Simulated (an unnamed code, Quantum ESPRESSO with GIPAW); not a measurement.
# Working through the 35Cl shielding tensor of CdHClO

A GIPAW calculation (PBEsol, plane-wave PAW, Quantum ESPRESSO with GIPAW in a patched development version; no macroscopic shape term) gives this shielding tensor, in ppm and Cartesian axes, for one Cl site of CdHClO (atom 3; bound to Cd3; site symmetry 3m):

```
    736.93        0.00        0.00
      0.00      736.93        0.00
      0.00        0.00      752.20
```

The cell is the P6_3mc form of a database entry, atoms relaxed, static and at 0 K.

Reference lines, from the same functional and files: 35Cl: δ = (909.6 − σ) / 1.084, zero at aqueous Cl-, fitted to 5 measured values, from AlCl3, CuCl, KCl, LiCl and NaCl, with a scatter of 4.3 ppm r.m.s., with σ taken with the shape term of a sphere (10.0 ppm here). Kinds of site that fitted badly were split off after the misses were seen, so the scatter is that of the points kept.

**Task.** Find the isotropic shielding, the principal values, span and skew, and the reduced anisotropy and asymmetry, and turn them into shifts.

1. The isotropic value is a third of the trace: (736.93 + 736.93 + 752.20) / 3 = 742.0 ppm.

2. Line positions depend to first order on the symmetric part alone, (σ + σᵀ)/2, which here differs from the tensor by rounding at most. Less the isotropic value it is

```
     -5.09        0.00        0.00
      0.00       -5.09        0.00
      0.00        0.00       10.18
```

3. For this traceless matrix D, let p = tr(D²)/6 = 25.91 and q = det(D)/2 = 131.9. With φ = arccos(q / p^(3/2)) / 3 = 0.00°, the eigenvalues are 2√p cos(φ + 120°·m): 10.2, -5.1 and -5.1. So σ11 = 736.9, σ22 = 736.9 and σ33 = 752.2 ppm.

4. Span Ω = σ33 − σ11 = 15.3 ppm. Skew κ = 3(σ_iso − σ22)/Ω = 1.00.

5. In the Haeberlen order, zz is the value farthest from σ_iso (752.2), yy the nearest (736.9). The reduced anisotropy is σ_zz − σ_iso = 10.2 ppm and η = (σ_yy − σ_xx)/(σ_zz − σ_iso) = 0.00. η = 0 and κ = ±1 follow from the axis through the site.

6. On the shift scale δ = (909.6 − σ − 10.0) / 1.084: δ_iso = 145.4 ppm, δ11 = 150.1, δ22 = 150.1, δ33 = 136.0 ppm. From the shielding alone, a static powder pattern of a rigid site has its edges at δ11 and δ33 and its peak at δ22; the quadrupolar coupling of this nucleus reshapes it and can swamp it. The line's scatter, 4.3 ppm, is the least error to expect on δ_iso. The slope was fitted to isotropic values, so its use on principal values is an assumption. The sphere's term is a rough estimate taken as isotropic; its anisotropy can move the principal values by a few ppm, most in hexagonal and trigonal cells, where this build's susceptibility is unreliable.

Wall times in the study that this comes from, which may hold more runs than are used here (PBEsol, CdHClO, 8 atoms, k-mesh 11×11×4, cutoff 55 Ry), all on 4 MPI ranks of Arm Neoverse V1, shared host:

| program | run | wall time |
| --- | --- | --- |
| Quantum ESPRESSO's pw.x | SCF | 4.4 min |
| Quantum ESPRESSO's gipaw.x | NMR shieldings | 26 min |

Each time is that of one step. Some steps read the files of earlier runs, which need not all be listed here.

[Banner, clock, file and message-heading lines were taken out of the pw.x and gipaw.x logs.]

[Logs are printed without paths, hosts, clocks, repeated set-up lines and the standing remarks that a program may print on its own settings, such as how far it seeks lower states.]

[Hosts, paths, dates, database ids (printed as entryN), source tags and the programs' standing remarks are cut or masked in the printed files.]

[This study's Quantum ESPRESSO runs used a patched development version (8.0dev).]
